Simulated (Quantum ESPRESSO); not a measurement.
# CaO (Lime): functionals and potentials for phonons, part 5 of 5

How much do the vibrations of CaO (Lime) move from one level of theory to another?

Quantum ESPRESSO 7.5; DFT LDA, scalar-relativistic, plane waves, PseudoDojo norm-conserving pseudopotentials.

So far. Step 15 (Linear response at Γ, vdW-DF-cx, GBRV ultrasoft): The acoustic modes at Γ come out as far as 12.2 cm⁻¹ from zero, where they should vanish, a sizeable error of basis and grid or of the response kernel of this functional; the Born charges miss their sum rule by 7.4e-4 e, which is good. Step 16 (Modes with the sum rule, vdW-DF-cx, GBRV ultrasoft): With vdW-DF-cx and GBRV ultrasoft the highest optical mode lies at 281 cm⁻¹, -3.4 % from the first level, in a cell 4.9 % larger.

## 21. Linear response at Γ, PBE+D3(BJ), GBRV ultrasoft

Level of this step: DFT PBE+D3(BJ), scalar-relativistic, plane waves, GBRV ultrasoft pseudopotentials (Quantum ESPRESSO).

It starts from a fresh copy of the ground state of step 19.

Contents of ph.in:

```
phonons
 &inputph
    prefix='x',
    outdir='./tmp',
    fildyn='g.dyn',
    tr2_ph=1.0d-18,
    epsil=.true.,
 /
0.000000000000 0.000000000000 0.000000000000
```

The run is started by

```bash
$ OMP_NUM_THREADS=1 mpirun -n 4 ph.x -nk 4 -in ph.in > ph.out
```

The log of the run:

```text
[banners, grids, parts of the stress and lines that vanish by symmetry left out]
[banner, memory and clock lines left out]
Program PHONON v.7.5

[...]
Exchange-correlation= PBE
                           (   1   4   3   4   0   0   0)
[...]
kinetic-energy cut-off    =      45.0000  Ry
     charge density cut-off    =     270.0000  Ry
     convergence threshold     =      1.0E-18
[...]
Exchange-correlation= PBE
                           (   1   4   3   4   0   0   0)
[...]
q = (   0.0000000   0.0000000   0.0000000 )
     49 Sym.Ops. (with q -> -q+G )
     G cutoff =  279.3002  (  13803 G-vectors)     FFT grid: ( 36, 36, 36)
     G cutoff =  186.2001  (   7631 G-vectors)  smooth grid: ( 27, 27, 27)
     number of k points=    29
[...]
Mode symmetry, O_h (m-3m)  point group:
[...]
Dielectric constant
[...]
End of electric fields calculation
          Dielectric constant in cartesian axis
[...]
Ey  (       -0.00000        2.36230        0.00000 )
      Ez  (       -0.00000        0.00000        2.36230 )
           atom    2  O     Mean Z*:       -2.36308
      Ex  (       -2.36308       -0.00000       -0.00000 )
      Ey  (       -0.00000       -2.36308        0.00000 )
      Ez  (       -0.00000        0.00000       -2.36308 )
          Effective charges Sum: Mean:       -0.00078
[...]
Effective charges (d Force / dE) in cartesian axis with asr applied:
           atom    1  Ca    Mean Z*:        2.36269
[...]
atom    2  O     Mean Z*:       -2.36269
[...]
q = (    0.000000000   0.000000000   0.000000000 )
[...]
freq (    1) =      -0.061690 [THz] =      -2.057742 [cm-1]
     freq (    2) =      -0.061690 [THz] =      -2.057742 [cm-1]
     freq (    3) =      -0.061690 [THz] =      -2.057742 [cm-1]
     freq (    4) =       8.326416 [THz] =     277.739349 [cm-1]
     freq (    5) =       8.326416 [THz] =     277.739349 [cm-1]
     freq (    6) =       8.326416 [THz] =     277.739349 [cm-1]
[...]
Mode symmetry, O_h (m-3m)  point group:
     freq (   1-   3) =         -2.1  [cm-1]   --> T_1u G_15  G_4- I
     freq (   4-   6) =        277.7  [cm-1]   --> T_1u G_15  G_4- I
```

It took 33 s on 4 MPI ranks of Arm Neoverse V2, shared host.

Numbers from this step:

- miss of the charge sum rule: 7.80e-4 e
- largest acoustic frequency at the zone centre before the sum rule: -2.06 cm⁻¹
- highest optical zone-centre mode (no LO-TO term): 277.7 cm⁻¹
- lowest optical zone-centre mode: 277.7 cm⁻¹
- mean high-frequency dielectric constant: 3.788
- largest Born charge in size (third of the trace): 2.363 e

Born charge (rows field, columns displacement), before the sum rule (e), principal values of the symmetric part by kind of site:

```csv
atom,atoms with these values,low,middle,high,mean
Ca1,1,2.36,2.36,2.36,2.36
O2,1,-2.36,-2.36,-2.36,-2.36
```

In full for O2:

```
-2.36  0.00  0.00
 0.00 -2.36  0.00
 0.00  0.00 -2.36
```

The acoustic modes at Γ come out as far as 2.1 cm⁻¹ from zero, where they should vanish, a small numerical error; the Born charges miss their sum rule by 7.8e-4 e, which is good.

## 22. Modes with the sum rule, PBE+D3(BJ), GBRV ultrasoft

Contents of dynmat.in:

```
 &input
    fildyn='g.dyn',
    asr='simple',
    fileig='dynmat.eig',
    lperm=.true.,
 /
```

The run is started by

```bash
$ dynmat.x -in dynmat.in > dynmat.out
```

The log of the run:

```text
[banners, grids, parts of the stress and lines that vanish by symmetry left out]
[banner, memory and clock lines left out]
Program DYNMAT v.7.5

     Reading Dynamical Matrix from file g.dyn
     ...Force constants read
     ...epsilon and Z* read
     A direction for q was not specified:TO-LO splitting will be absent

     Polarizability (A^3 units)
     multiply by 0.518324 for Clausius-Mossotti correction
         6.066716   -0.000000   -0.000000
        -0.000000    6.066716    0.000000
[...]
IR activities are in (D/A)^2/amu units

# mode   [cm-1]    [THz]      IR
    1     -0.00   -0.0000    0.0000
    2      0.00    0.0000    0.0000
    3      0.00    0.0000    0.0000
    4    277.74    8.3264   11.2633
    5    277.74    8.3264   11.2633
    6    277.74    8.3264   11.2633

Electronic dielectric permittivity tensor (relative, adimensional)
[...]
... with zone-center polar mode contributions
[...]
0.000000   15.176082    0.000000
         0.000000    0.000000   15.176082
```

Elapsed: 0.45 s, on 1 thread.

Numbers from this step:

* mean static dielectric constant: 15.18

Unit eigenvectors of the mass-weighted matrix after the sum rule; no LO-TO term. The modes at Γ (shares of kinetic energy by element, %):

```csv
mode,frequency (cm⁻¹),symmetry,Ca %,O %
1,0.0,acoustic,71,29
2,0.0,acoustic,71,29
3,0.0,acoustic,71,29
4,277.7,T1u,29,71
5,277.7,T1u,29,71
6,277.7,T1u,29,71
```

With PBE+D3(BJ) and GBRV ultrasoft the highest optical mode lies at 278 cm⁻¹, -4.5 % from the first level, in a cell 5.1 % larger.

## 23. Check by a frozen phonon, PBE+D3(BJ), GBRV ultrasoft

The atoms are moved along one mode, by 0.015 Å at most in any Cartesian component, and the restoring forces give its frequency without the response code: a check of the response kernel of this functional.

Contents of frozen.in:

```
 &control
    calculation='scf',
    prefix='x',
    outdir='./tmp',
    pseudo_dir='./pseudo',
    tprnfor=.true.,
 /
 &system
    ibrav=0,
    nat=2,
    ntyp=2,
    ecutwfc=45.0,
    ecutrho=270.0,
    occupations='fixed',
    nbnd=10,
    vdw_corr='grimme-d3',
    dftd3_version=4,
    dftd3_threebody=.false.,
 /
 &electrons
    conv_thr=1.0d-11,
    mixing_beta=0.7,
    electron_maxstep=100,
 /
ATOMIC_SPECIES
 Ca     40.0780  Ca.upf
 O      15.9990  O.upf
CELL_PARAMETERS angstrom
    -2.391221063    0.000000000    2.391221063
     0.000000000    2.391221063    2.391221063
    -2.391221063    2.391221063    0.000000000
ATOMIC_POSITIONS crystal
 Ca     0.001251974  -0.001251974  -0.001251974
 O      0.496863527   0.503136473   0.503136473
K_POINTS automatic
 8 8 8 0 0 0
```

The run is started by

```bash
$ OMP_NUM_THREADS=1 mpirun -n 4 pw.x -nk 4 -in frozen.in > frozen.out
```

The log of the run:

```text
[banners, grids, parts of the stress and lines that vanish by symmetry left out]
[banner, memory and clock lines left out]
Program PWSCF v.7.5

[...]
kinetic-energy cutoff     =      45.0000  Ry
     charge density cutoff     =     270.0000  Ry
     scf convergence threshold =      1.0E-11
[...]
Exchange-correlation= SLA  PW   PBE  PBE
                           (   1   4   3   4   0   0   0)
[...]
8 Sym. Ops. (no inversion) found
[...]
number of k points=    59
[...]
End of self-consistent calculation
[...]
highest occupied, lowest unoccupied level (ev):     7.9479   11.6072
!    total energy              =    -107.55372160 Ry
[...]
convergence has been achieved in  11 iterations
[...]
atom    1 type  1   force =     0.00000000    0.00265516    0.00000000
     atom    2 type  2   force =    -0.00000000   -0.00265516   -0.00000000
     Total force =     0.003755     Total SCF correction =     0.000001

     XML data file, charge density, pseudopotentials, collected wavefunctions
```

Wall time 3.6 s (4 MPI ranks).

Read from the output:

```
gap on the k-mesh              : 3.659 eV
frequency from the forces      : 278.1 cm⁻¹
frequency from linear response : 277.7 cm⁻¹
```

The forces give 278.1 cm⁻¹ against 277.7 cm⁻¹ from linear response after the sum rule.

## 24. The ladder

Simple sum rule. Levels:

```csv
functional,potentials,ecutwfc (Ry),k mesh,volume (Å³/atom),pressure (GPa),gap (eV),optical mode 1 (cm⁻¹),optical mode 2 (cm⁻¹),optical mode 3 (cm⁻¹),mean ε∞,CPU time (s)
LDA,PseudoDojo norm-conserving,84,8x8x8,13.01,-0.03,3.454,290.9,290.9,290.9,3.869,299.2
PBE,PseudoDojo norm-conserving,84,8x8x8,14.05,-0.03,3.664,255.3,255.3,255.3,3.772,283.1
vdW-DF-cx,GBRV ultrasoft,45,8x8x8,13.65,0.08,3.639,281,281,281,3.801,311.5
PBE+D3(BJ),GBRV ultrasoft,45,8x8x8,13.67,0.07,3.657,277.7,277.7,277.7,3.788,145.1
```

## 25. What came out

- space group after relaxation: Fm-3m
- volume per atom: 13.0 Å³
- gap on the k-mesh: 3.45 eV
- highest optical zone-centre mode (no LO-TO term): 290.9 cm⁻¹
- highest mode moved by the LO-TO term: 571.3 cm⁻¹
- mean high-frequency dielectric constant: 3.87
- largest Born charge in size (third of the trace): 2.38 e
- mean static dielectric constant: 14.9
- imaginary optical modes at the zone centre, first level (no q mesh in this session): none
- highest listed optical mode, LDA with PseudoDojo NC: 290.9 cm⁻¹
- highest listed optical mode, PBE with PseudoDojo NC: 255.3 cm⁻¹
- highest listed optical mode, vdW-DF-cx with GBRV ultrasoft: 281.0 cm⁻¹
- highest listed optical mode, PBE+D3(BJ) with GBRV ultrasoft: 277.7 cm⁻¹

In words: Counted from their means, the levels span 7.7 % in volume and 12.9 % in the highest listed mode. Levels with a larger cell give a softer mode. At the LDA level the optical modes of CaO (Lime) at the zone centre (no LO-TO term) lie at 291 cm⁻¹. Along the directions run, the highest mode that the macroscopic field moves lies at 571 cm⁻¹. Lattice motion raises the mean dielectric constant from 3.869 to 14.92. The Born charge of Ca is 2.379 e against a formal charge of +2, somewhat above it. The Lyddane-Sachs-Teller relation holds: (ωLO/ωTO)² is 3.86 and ε₀/ε∞ is 3.86. These are harmonic frequencies at zero temperature: anharmonic shifts and linewidths and thermal expansion are left out.

[Host names and launcher messages were left out of these logs when they were recorded.]

[Logs are printed without paths, hosts, clocks, repeated set-up lines and the standing remarks that a program may print on its own settings, such as how far it seeks lower states.]

[Hosts, paths, dates, database ids (printed as entryN), source tags and the programs' standing remarks are cut or masked in the printed files.]
